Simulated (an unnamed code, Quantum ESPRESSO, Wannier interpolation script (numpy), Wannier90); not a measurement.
# ZrC: spin Hall conductivity from Wannier functions

Aim: the intrinsic spin Hall conductivity of ZrC and its change with filling.

Main program and level: unnamed code; PBE, plane waves, spinors with spin–orbit coupling; Wannier interpolation.

The database entry behind the starting cell differs from later determinations by our own check (an axis about 0.7 % long against later determinations), so it need not match the best structure at ambient conditions.

## (1) The structure

Symmetry: Fm-3m, No. 225, cubic system. Conventional cell: a = 4.730 Å, b = 4.730 Å, c = 4.730 Å, α = 90.00°, β = 90.00°, γ = 90.00°. Nearest to Zr lie 6 C at 2.37 Å. C has 6 Zr at 2.37 Å nearest. Farther neighbours are not listed.

The cell is taken from the Crystallography Open Database. 

## (2) Self-consistent run

Without spin–orbit coupling the spin Hall conductivity of a non-magnetic crystal vanishes, so the run uses two-component states. It also sets the energy scale for the windows of the Wannier step. A path through the zone is solved too, as a test for the model.

File input.yaml:

```yaml
crystal:
  lattice:
    - [0.0, 2.365, 2.365]
    - [2.365, 0.0, 2.365]
    - [2.365, 2.365, 0.0]
  atoms:
    - { symbol: Zr, position: [0.5, 0.5, 0.5] }
    - { symbol: C, position: [0.0, 0.0, 0.0] }
kpoints:
  mp_grid: { grid: [8, 8, 8] }
  band_path:
    path:
      - [0.0, 0.0, 0.0]
      - [0.5, 0.0, 0.5]
      - [0.625, 0.25, 0.625]
      - [0.375, 0.375, 0.75]
      - [0.0, 0.0, 0.0]
      - [0.5, 0.5, 0.5]
    npoints: 15
scf:
  occupations: { method: fermi_dirac, width: 0.05 }
  n_extra_bands: 20
  max_iter: 120
hamiltonian:
  xc: pbe
magnetization:
  noncollinear: true
  spin_orbit: true
output:
  write_bands: true
  eigenvalues: true
checkpoint:
  write: ck
```

Started as:

```bash
> dft run input.yaml --threads 2 --pin off --max-ram 6144MiB --backend cpu --events-out ev --progress --plain --runs-dir out
```

Numbers of over 12 decimals in the logs are rounded to 6 here.

What it wrote:

```text
scf.n_extra_bands = 20 over 16 filled bands (N_el = 16.0): the run solves 36 bands
Engine: dft, aarch64-unknown-linux-gnu
Pseudopotentials: kind: paw_fr
Pseudopotential: Zr, paw_fr, valence charge 12, recommended cutoff 420 eV (normal), Zr.paw#standard-fr
Pseudopotential: C, paw_fr, valence charge 4, recommended cutoff 420 eV (normal), C.paw#standard-fr
Functional definition: PBE
  parameter kappa = 0.804
  parameter beta = 0.066725
  exchange = pbe_x(kappa = kappa, mu = beta*pi^2/3)
  correlation = pbe_c(beta = beta)
non-collinear run that drives no moment, with spin-orbit: no starting moment large enough to seed its density (crystal.atoms[].spin), no starting occupations that ask for one, no magnetisation constraint and no magnetic field, so the semilocal B_xc is pinned to zero
Crystal: 2 atoms, lattice volume = 26.456 Å³
Basis set: ecut = 420 eV, 531 PW (Γ)
Bands: 36, of which v1, the nominal top of the filled ones, is band 16 counted from 1 (15 counted from 0)
Symmetry: 48 space group operations + 48 with time reversal
Magnetic group: BNS 225.117 (UNI 1619), of the structure as read, at distance tolerance 3.0e-5 Å
k-points: 29 of 512
Projection manifold: j_resolved (fully-relativistic pseudo-atomic orbitals)
Non-local potential: Zr, projectors of the file, l = 0: 3, l = 1: 4, l = 2: 4, l = 3: 4
Non-local potential: C, projectors of the file, l = 0: 2, l = 1: 4, l = 2: 2
PAW form: soft (Blöchl's): semilocal exchange-correlation on the pseudo side does not see the compensation charge
PAW one-centre angular grid: Zr, 590 points (default); XC on 64 Gauss nodes
PAW one-centre angular grid: C, 110 points (default); XC on 64 Gauss nodes
Initial density: superposition of atomic densities (chi_scale 0.1, normalization cell, long waves kept (reshape's long-wave potential 0.00 eV rms))
Initial wavefunctions: pseudopotential atomic-orbital guess
Functional: x = pbe(κ = 0.804, μ = 0.219515), c = pbe(β = 0.066725)
SCF iter   1: F=—  HF=-4437.958944 eV  |F-HF|=—  |Δ(HF+E_count)|=         —  Δρ=8.57e-2  dr2=3.04e0  dr2_m=0.00e0 (ungated)  ethr=3.10e-3  |M|=0.00e0 ∫|m|=0.00e0 μB  |m|>n=0.0e0 m-floor=0.0e0 τ_xc=0.0e0  β_m=0.30  ⟨swp⟩=5.3  Hψ=2267  notcnv=0  defer=176
preconditioner: auto → none  [metal: Δε(μ)=0.054 eV  Ē_g=23.582 eV  σ=0.050 eV  W_gap=0.26  n_scr=8 (ndim 8)  ℏωp=27.0 eV  f_vac=0.000  D(μ)=0.25/eV (n_scr^D=0)  sad-step TF]
SCF iter   2: F=—  HF=-4437.487767 eV  |F-HF|=—  |Δ(HF+E_count)|=   4.71e-1  Δρ=4.40e-2  dr2=7.67e-1  dr2_m=0.00e0 (ungated)  ethr=3.10e-3  |M|=0.00e0 ∫|m|=0.00e0 μB  |m|>n=0.0e0 m-floor=0.0e0 τ_xc=0.0e0  β_m=0.44  ⟨swp⟩=2.0  Hψ=744  notcnv=0  defer=358
SCF iter   3: F=—  HF=-4437.345074 eV  |F-HF|=—  |Δ(HF+E_count)|=   1.43e-1  Δρ=1.24e-2  dr2=2.09e-2  dr2_m=0.00e0 (ungated)  ethr=3.10e-3  |M|=0.00e0 ∫|m|=0.00e0 μB  |m|>n=0.0e0 m-floor=0.0e0 τ_xc=0.0e0  β_m=0.65  ⟨swp⟩=2.0  Hψ=557  notcnv=0  defer=358
SCF iter   4: F=—  HF=-4437.346451 eV  |F-HF|=—  |Δ(HF+E_count)|=   1.38e-3  Δρ=1.18e-3  dr2=2.01e-4  dr2_m=0.00e0 (ungated)  ethr=1.31e-4  |M|=0.00e0 ∫|m|=0.00e0 μB  |m|>n=0.0e0 m-floor=0.0e0 τ_xc=0.0e0  β_m=0.64  ⟨swp⟩=2.1  Hψ=648  notcnv=0  defer=356
SCF iter   5: F=—  HF=-4437.346538 eV  |F-HF|=—  |Δ(HF+E_count)|=   8.70e-5  Δρ=2.44e-4  dr2=7.80e-6  dr2_m=0.00e0 (ungated)  ethr=1.26e-6  |M|=0.00e0 ∫|m|=0.00e0 μB  |m|>n=0.0e0 m-floor=0.0e0 τ_xc=0.0e0  β_m=0.82  ⟨swp⟩=2.4  Hψ=561  notcnv=0  defer=356
SCF iter   6: F=—  HF=-4437.346541 eV  |F-HF|=—  |Δ(HF+E_count)|=   2.70e-6  Δρ=2.94e-5  dr2=1.32e-7  dr2_m=0.00e0 (ungated)  ethr=4.87e-8  |M|=0.00e0 ∫|m|=0.00e0 μB  |m|>n=0.0e0 m-floor=0.0e0 τ_xc=0.0e0  β_m=0.85  ⟨swp⟩=1.8  Hψ=477  notcnv=0  defer=356
SCF iter   7: F=-4437.346541 eV  HF=-4437.346541 eV  |F-HF|=4.99e-10  |Δ(HF+E_count)|=   2.97e-8  Δρ=3.47e-6  dr2=1.34e-9  dr2_m=0.00e0 (ungated)  ethr=6.25e-10  |M|=0.00e0 ∫|m|=0.00e0 μB  |m|>n=0.0e0 m-floor=0.0e0 τ_xc=0.0e0  ⟨swp⟩=8.3  Hψ=2462  notcnv=0
SCF 1 converged in 7 iterations: F = -4437.346541 eV  dr2 = 1.34e-9
  greatest PAW one-centre occupation: 0.995 electrons in one spin orbital (limit 2), on the Zr atom at site 0 (counted from 0), in its partial waves of l = 0
NSCF: frozen V_eff on 76 k-points
SCF converged after 7 iterations
Magnetization: |M| = 0.0000 μB,  M = (+0.0000, +0.0000, +0.0000) μB
Absolute magnetization: 0.0000 μB (∫|m|)
  site 0: m = (+0.0000, +0.0000, +0.0000) μB, |m| = 0.0000 μB  (R = 0.98 Å)
  site 1: m = (+0.0000, +0.0000, +0.0000) μB, |m| = 0.0000 μB  (R = 0.98 Å)
Free energy (F): -4437.346541 eV
Harris-Foulkes:  -4437.346541 eV  (|F-HF|=4.99e-10)
Internal energy: -4437.343651 eV  (E = F + TS)
E sigma→0 (E₀):  -4437.345096 eV
Entropy (-TS):   -0.002890 eV (-1.445 meV/atom)
Fermi energy:    14.507655 eV
--- Per-component energies (eV) ---
  E_band       = -54.168061
  E_kinetic    = 421.188995
  E_local      = -604.488353  (includes V_loc(G=0)·N_el)
  E_nonlocal   = 104.354919
  E_hartree    = 181.213340
  E_xc         = -210.988980
  E_vxc        = -252.187640  (∫ρ·V_xc dr)
  E_paw        = -3052.759785  (= ΣΔE_a)
  E_vpaw       = -85.463010  (= ΣTr[D̂ρ^β])
  E_aug_tail   = 0.000039  (compensation charges beyond the density's cutoff)
  E_ewald      = -1275.863827
  E_smearing   = -0.002890  (= −TS)
  E_closure    = -0.000000  (closes the sum)
  Σ components = -4437.346541   (vs F -4437.346541, Δ=0.00e0)
--- Band table (eV; the first three rows and the last of 29) ---
  k-point 0: bands = [... 12 lower, 15.5020, 15.5020, 15.5020, 15.5020, 15.6143, 15.6143, 15.6143, 15.6143, ... 16 higher]
  k-point 1: bands = [... 12 lower, 14.1774, 14.1774, 14.1842, 14.1842, 16.1279, 16.1279, 16.1302, 16.1302, ... 16 higher]
  k-point 2: bands = [... 12 lower, 12.8248, 12.8248, 12.8390, 12.8390, 17.0679, 17.0679, 17.0729, 17.0729, ... 16 higher]
  k-point 28: bands = [... 12 lower, 12.1476, 12.1476, 12.2901, 12.2901, 17.7755, 17.7755, 17.7921, 17.7921, ... 16 higher]
```

It took 5.3 s on 2 threads of Arm Neoverse V2, shared host; peak memory 0.39 GiB; 10 s of CPU time.

In the SCF lines HF is the Harris–Foulkes energy and dr2 the Hartree energy of the density residual, in eV; the loop may stop once dr2 is under the threshold and the program's other checks hold. Hψ counts applications of the Hamiltonian.

This step gave:

- Fermi energy: 14.51 eV

The run, held to time reversal, converged; its Fermi energy lies at 14.51 eV on this program's zero.

## (3) The Wannier set

Hall sums need up to millions of k-points, far too many to solve directly. Wannier functions carry the Hamiltonian from a coarse mesh to any point. States in the frozen window are kept exactly on the mesh, and the wide outer window gives the s and p orbitals states to project on.

Trial orbitals: Zr 5s, Zr 5p, Zr 4d, C 2s and C 2p (26 spinor functions). The windows are counted from the Fermi energy of the run before: outer to 44.5 eV above it, frozen to 3.0 eV.

input.yaml, the sections that differ from step 2:

```yaml
kpoints:
  mp_grid: { grid: [8, 8, 8] }
checkpoint:
  read: ck
output:
  wannier:
    kmesh: [5, 5, 5]
    projections:
      - { species: Zr, l: s, shell: 5 }
      - { species: Zr, l: p, shell: 5 }
      - { species: Zr, l: d, shell: 4 }
      - { species: C, l: s, shell: 2 }
      - { species: C, l: p, shell: 2 }
    seedname: w
    disentanglement: { window: [3.16, 58.99], frozen_window: [3.16, 17.51] }
# crystal, scf, hamiltonian, magnetization: as in step 2
```

What it wrote:

```text
Zr: the file doesn't list 5p, so it is added from the neutral free atom; the dataset's partial waves leave at most 3.6e-4 of an orbital's norm unspanned inside its sphere
[...]
Crystal: 2 atoms, lattice volume = 26.456 Å³
Basis set: ecut = 420 eV, 531 PW (Γ)
Bands: 36, of which v1, the nominal top of the filled ones, is band 16 counted from 1 (15 counted from 0)
Symmetry: 48 space group operations + 48 with time reversal
[...]
k-points: 29 of 512
Projection manifold: j_resolved (fully-relativistic pseudo-atomic orbitals)
[...]
Stability of the state it starts from, as read at its close in the noncollinear treatment: not read negative (Ritz values of 1 − χ₀K, real part plus size of imaginary part, from 0.71 to 1.1, by its mixing steps under the symmetry group of the SCF that read it)
[...]
iter 1 solved again at ethr=7.10e-7 eV; its pass at ethr=3.10e-3 eV (dr2=1.14e-4 eV) is discarded
SCF iter   1: F=—  HF=-4437.346540 eV  |F-HF|=—  |Δ(HF+E_count)|=         —  Δρ=3.19e-6  dr2=1.42e-9  dr2_m=0.00e0 (ungated)  ethr=7.10e-7  |M|=0.00e0 ∫|m|=0.00e0 μB  |m|>n=0.0e0 m-floor=0.0e0 τ_xc=0.0e0  β_m=0.30  ⟨swp⟩=4.3  Hψ=3569  notcnv=0
eigensolver tolerance schedule: the retry pair's looser diagonalisation over-reported the residual by 79776.50 of it (diagonalisation noise at an unbounded share of the residual, at the tolerance the schedule requests for it); recorded, not acted on — ethr = c·dr2/N_el stays at c = 1.0e-1
[...]
SCF iter   2: F=—  HF=-4437.346541 eV  |F-HF|=—  |Δ(HF+E_count)|=   9.57e-7  Δρ=2.45e-6  dr2=3.97e-10  dr2_m=0.00e0 (ungated)  ethr=8.90e-12  |M|=0.00e0 ∫|m|=0.00e0 μB  |m|>n=0.0e0 m-floor=0.0e0 τ_xc=0.0e0  β_m=0.32  ⟨swp⟩=6.1  Hψ=2048  notcnv=0
SCF iter   3: F=-4437.346541 eV  HF=-4437.346541 eV  |F-HF|=2.46e-11  |Δ(HF+E_count)|=  4.55e-12  Δρ=1.60e-6  dr2=1.57e-10  dr2_m=0.00e0 (ungated)  ethr=2.48e-12  |M|=0.00e0 ∫|m|=0.00e0 μB  |m|>n=0.0e0 m-floor=0.0e0 τ_xc=0.0e0  ⟨swp⟩=1.0  Hψ=1177  notcnv=0
SCF 1 converged in 3 iterations: F = -4437.346541 eV  dr2 = 1.57e-10
[...]
NSCF: frozen V_eff on 12 k-points
the Wannier pass solved 12 of the 125 points of its mesh, and has the states at the others by symmetry: states obtained by the crystal's operations at points that were solved too leave a residual of 2.64e-13 eV (read by the count's bands and the next), within 4.76e-6 eV
[...]
SCF converged after 3 iterations
Magnetization: |M| = 0.0000 μB,  M = (+0.0000, +0.0000, +0.0000) μB
Absolute magnetization: 0.0000 μB (∫|m|)
  site 0: m = (+0.0000, +0.0000, +0.0000) μB, |m| = 0.0000 μB  (R = 0.98 Å)
  site 1: m = (+0.0000, +0.0000, +0.0000) μB, |m| = 0.0000 μB  (R = 0.98 Å)
Free energy (F): -4437.346541 eV
[...]
Internal energy: -4437.343651 eV  (E = F + TS)
E sigma→0 (E₀):  -4437.345096 eV
Entropy (-TS):   -0.002890 eV (-1.445 meV/atom)
Fermi energy:    14.507661 eV
[...]
--- Band table (eV; the first three rows and the last of 29) ---
  k-point 0: bands = [... 12 lower, 15.5020, 15.5020, 15.5020, 15.5020, 15.6143, 15.6143, 15.6143, 15.6143, ... 16 higher]
  k-point 1: bands = [... 12 lower, 14.1774, 14.1774, 14.1842, 14.1842, 16.1279, 16.1279, 16.1302, 16.1302, ... 16 higher]
  k-point 2: bands = [... 12 lower, 12.8248, 12.8248, 12.8390, 12.8390, 17.0679, 17.0679, 17.0729, 17.0729, ... 16 higher]
  k-point 28: bands = [... 12 lower, 12.1476, 12.1476, 12.2901, 12.2901, 17.7755, 17.7755, 17.7921, 17.7921, ... 16 higher]
```

Wall time 14 s (2 threads); peak memory 0.69 GiB; 26 s of CPU time.

The run wrote the overlaps, projections and energies for the next step.

## (4) Berry-phase sums

Now the model is summed over the zone. Several meshes show the convergence; the finer ones use the symmetry of the state to skip equivalent points.

A script picks the subspace from the projections, lowers the spread by a short descent, and takes spin and orbital operators from the orthonormalised projections. Pairs of states closer than 0.02 eV are damped in the spin and orbital sums (the key broadening serves the optics alone). Meshes are rounded to multiples of the Wannier mesh, and the results are averaged over the point group, which imposes its zeros and equalities. The tops of the windows are set anew from the energies on the Wannier mesh. 

File berry.in:

```
seed = w
model = projections
fermi_energy = 14.50766
temperature = 300
threads = 2
electrons = 8
meshes = 30 30 30  60 60 60  90 90 90
reduce_mesh = true
outer_window = 3.16 56.73
frozen_window = 3.16 17.51
subspace_iterations = 15
spread_steps = 150
start = atomic
broadening = 0.1
bands_file = bands.tsv
path = 0 0 0  0.5 0 0.5  0.625 0.25 0.625  0.375 0.375 0.75  0 0 0  0.5 0.5 0.5
check_window = 1.5
```

Started as:

```bash
> python berry.py berry.in
```

What it wrote:

```text
Wannier interpolation of Berry-phase quantities

 bands 70, functions 26, k-points 125 (5 5 5), neighbours 8
 states in the outer window: 54 to 60; frozen: 8 to 18
 subspace: Omega_I = 20.9986 A^2 after 15 iterations; least singular value of the projections 6.42e-02; spread descent 18 steps; share on the trial orbitals 0.9862
 total spread 34.8695 A^2
   n      centre (A)                     spread (A^2)
   1    2.3650    2.3650    2.3650     2.0201
   2    2.3650    2.3650    2.3650     2.0201
   3    2.3650    2.3650    2.3650     2.1351
   4    2.3650    2.3650    2.3650     2.1351
   5    2.3650    2.3650    2.3650     2.1351
   6    2.3650    2.3650    2.3650     2.1351
[...]
sums are averaged over 96 operations of the point group (48 with time reversal)
 Fermi level of the model for 8 electrons at 300 K: 14.5730 eV (+65 meV from the typed one)

 bands on the path within 1.5 eV of the Fermi level: miss against the run's own, r.m.s. 17.6 meV, largest 91 meV (528 levels)
 model ready after 8 s

 anomalous Hall conductivity at the Fermi level (S/cm)
   mesh            T = 0: yz          zx          xy    |  T: yz          zx          xy       seconds   points summed
   30   30   30          0.0         0.0         0.0  |         0.0         0.0         0.0      15.4     27000
   60   60   60          0.0         0.0         0.0  |         0.0         0.0         0.0       5.3      9000
   90   90   90          0.0         0.0         0.0  |         0.0         0.0         0.0      14.0     24375
 mesh 30 30 30: spin Hall z:xy x:yz y:zx    -367.7    -367.7    -367.7; orbital     581.3     581.3     581.3; Nernst   0.000   0.000   0.000
 mesh 60 60 60: spin Hall z:xy x:yz y:zx    -368.3    -368.3    -368.3; orbital     576.2     576.2     576.2; Nernst   0.000   0.000   0.000
 mesh 90 90 90: spin Hall z:xy x:yz y:zx    -368.8    -368.8    -368.8; orbital     580.1     580.1     580.1; Nernst   0.000   0.000   0.000
 largest part removed by the averaging on the shifted mesh 30 30 30 (noise of model and mesh): ahc 0, shc 3, ohc 46

 at the Fermi level, T = 300 K: states below 8.000, density of states 0.268 /eV a cell
[...]
plasma energies xx yy zz (eV):    3.090    3.090    3.090
[...]
spin Hall conductivity ((hbar/e) S/cm); rows current, columns field
   x         0.0        0.0        0.0
             0.0        0.0     -368.8
             0.0      368.8        0.0
   y         0.0        0.0      368.8
             0.0        0.0        0.0
          -368.8        0.0        0.0
   z         0.0     -368.8        0.0
           368.8        0.0        0.0
             0.0        0.0        0.0
 orbital (atom-centred) Hall conductivity ((hbar/e) S/cm); rows current, columns field
   x         0.0        0.0        0.0
             0.0        0.0      580.1
             0.0     -580.1        0.0
   y         0.0        0.0     -580.1
             0.0        0.0        0.0
           580.1        0.0        0.0
   z         0.0      580.1        0.0
          -580.1        0.0        0.0
             0.0        0.0        0.0
[...]
done after 43 s
```

Run time: 43 s. Hardware: 2 threads; peak memory 0.42 GiB.

Counting electrons on the dense mesh moves the Fermi energy by +65 meV from the typed one; the mesh and smearing of the self-consistent run and the miss of the model all enter. All sums of the script use the moved value.

The model follows the run's bands within 1.5 eV of the Fermi energy to 18 meV r.m.s. and 91 meV at worst, inside the 50 and 400 meV that were set as limits.

Wannier model against the run's bands. The electronic bands at the labelled points (eV, zero at the Fermi level of the self-consistent run; # counts the bands kept):

```csv
point,#1,#2,#3,#4,#5,#6,#7,#8
Γ,0.93,0.93,0.99,0.99,0.99,0.99,1.11,1.11
0.47 of the way,-3.03,-3.03,-0.38,-0.38,-0.36,-0.36,-0.28,-0.28
X,-2.04,-2.04,-1.67,-1.67,0.04,0.04,0.16,0.16
0.53 of the way,-2.16,-2.16,-2.05,-2.05,-0.58,-0.58,0.47,0.47
U,-2.97,-2.97,-2.25,-2.25,-1.50,-1.50,1.58,1.58
0.47 of the way,-3.25,-3.25,-2.31,-2.31,-2.04,-2.04,3.23,3.23
K,-2.97,-2.97,-2.25,-2.25,-1.50,-1.50,1.58,1.58
0.47 of the way,-3.51,-3.51,-2.29,-2.29,-1.83,-1.83,2.48,2.48
Γ,0.93,0.93,0.99,0.99,0.99,0.99,1.11,1.11
0.47 of the way,-2.41,-2.41,-1.52,-1.52,-1.50,-1.50,2.43,2.43
L,-5.17,-5.17,-2.85,-2.85,-2.83,-2.83,4.58,4.58
```

The same for DFT:

```csv
point,#1,#2,#3,#4,#5,#6,#7,#8
Γ,0.94,0.94,0.99,0.99,0.99,0.99,1.11,1.11
X,-2.05,-2.05,-1.66,-1.66,0.03,0.03,0.14,0.14
U,-2.97,-2.97,-2.25,-2.25,-1.50,-1.50,1.53,1.53
K,-2.97,-2.97,-2.25,-2.25,-1.50,-1.50,1.53,1.53
Γ,0.94,0.94,0.99,0.99,0.99,0.99,1.11,1.11
L,-5.18,-5.18,-2.84,-2.84,-2.82,-2.82,4.44,4.44
```

On the meshes from coarse to fine the spin Hall component z:xy at 300 K reads -368, -368 and -369 (hbar/e) S/cm. The last step changes it by under 1 %, so at the Fermi energy the sum has settled for this model.

T = 300 K, mesh [90, 90, 90]. Table of spin Hall conductivity, z:xy = x:yz = y:zx by shift of the Fermi energy, zero at the neutral filling:

```csv
shift of the Fermi energy (eV),"spin Hall conductivity, z:xy = x:yz = y:zx ((hbar/e) S/cm)"
-1.50,20
-1.40,19.5
-1.35,18.4
-1.25,14.7
-1.20,12.8
-1.10,5.7
-1.00,0.8
-0.95,-5.3
-0.85,-16.7
-0.75,-31.8
-0.70,-44.7
-0.60,-77.8
-0.55,-106
-0.45,-257
-0.35,-515
-0.30,-504
-0.20,-447
-0.10,-428
-0.05,-412
0.00,-369
0.05,-296
0.10,-210
0.20,-110
0.30,-75.8
0.35,-65.8
0.45,-50.1
0.55,-37.5
0.60,-35
0.70,-25.6
0.75,-27.6
0.85,-36.6
0.95,-35.8
1.00,-33.1
1.10,-3
1.20,18.7
1.25,15.1
1.35,1.6
1.40,-7.5
1.50,-22.2
```

The orbital current is built from atom-centred L of all projected shells; its size, and at times its sign, hang on that choice and on the model.

T = 300 K, mesh [90, 90, 90]. The orbital Hall conductivity, z:xy = x:yz = y:zx by shift of the Fermi energy, zero at the neutral filling:

shift of the Fermi energy (eV), orbital Hall conductivity, z:xy = x:yz = y:zx ((hbar/e) S/cm) and a bar from the least value:
```
    -1.50       2879 #############################
    -1.40       2928 ##############################
    -1.35       2939 ##############################
    -1.25       2963 ##############################
    -1.20       2965 ##############################
    -1.10       2958 ##############################
    -1.00       2932 ##############################
    -0.95       2908 #############################
    -0.85       2854 #############################
    -0.75       2754 ###########################
    -0.70       2691 ###########################
    -0.60       2512 #########################
    -0.55       2373 #######################
    -0.45       1860 #################
    -0.35        996 ######
    -0.30        729 ###
    -0.20        507 
    -0.10        469 
    -0.05        505 
     0.00        580 #
     0.05        689 ###
     0.10        820 ####
     0.20       1046 #######
     0.30       1181 #########
     0.35       1230 #########
     0.45       1301 ##########
     0.55       1346 ###########
     0.60       1362 ###########
     0.70       1396 ###########
     0.75       1416 ###########
     0.85       1445 ############
     0.95       1474 ############
     1.00       1507 ############
     1.10       1664 ##############
     1.20       1787 ################
     1.25       1817 ################
     1.35       1838 ################
     1.40       1837 ################
     1.50       1825 ################
```

Lorentzian half width 0.1 eV; sound only where both levels lie in the frozen window. Table of interband conductivity, Re xx = Re yy = Re zz by photon energy:

```csv
photon energy (eV),"interband conductivity, Re xx = Re yy = Re zz (S/cm)"
0.0000,1163
0.2500,1917
0.5000,2763
0.7500,3411
1.0000,3501
1.2500,3573
1.5000,3723
1.7500,4177
2.0000,4425
2.2500,4425
2.5000,4467
2.7500,4501
3.0000,4568
3.2500,4769
3.5000,5032
3.7500,5290
4.0000,5578
4.2500,6012
4.5000,6058
4.7500,5925
5.0000,5863
5.2500,5853
5.5000,5918
5.7500,6208
6.0000,6632
```

[end of part 1 of 2]

[Logs and program files are shortened in this print: banners, set-up blocks, solver, clock and traceback lines can be left out without a mark of their own.]

[Logs are printed without paths, hosts, clocks, repeated set-up lines and the standing remarks that a program may print on its own settings, such as how far it seeks lower states.]

[Hosts, paths, dates, database ids (printed as entryN), source tags and the programs' standing remarks are cut or masked in the printed files.]

[Where a cell is said to come from a database of computed structures, the database is the Materials Project.]

[Lattice constants of own cells that a recipe calls measured were typed without a cited source.]

[This study's Quantum ESPRESSO runs used version 7.5.]
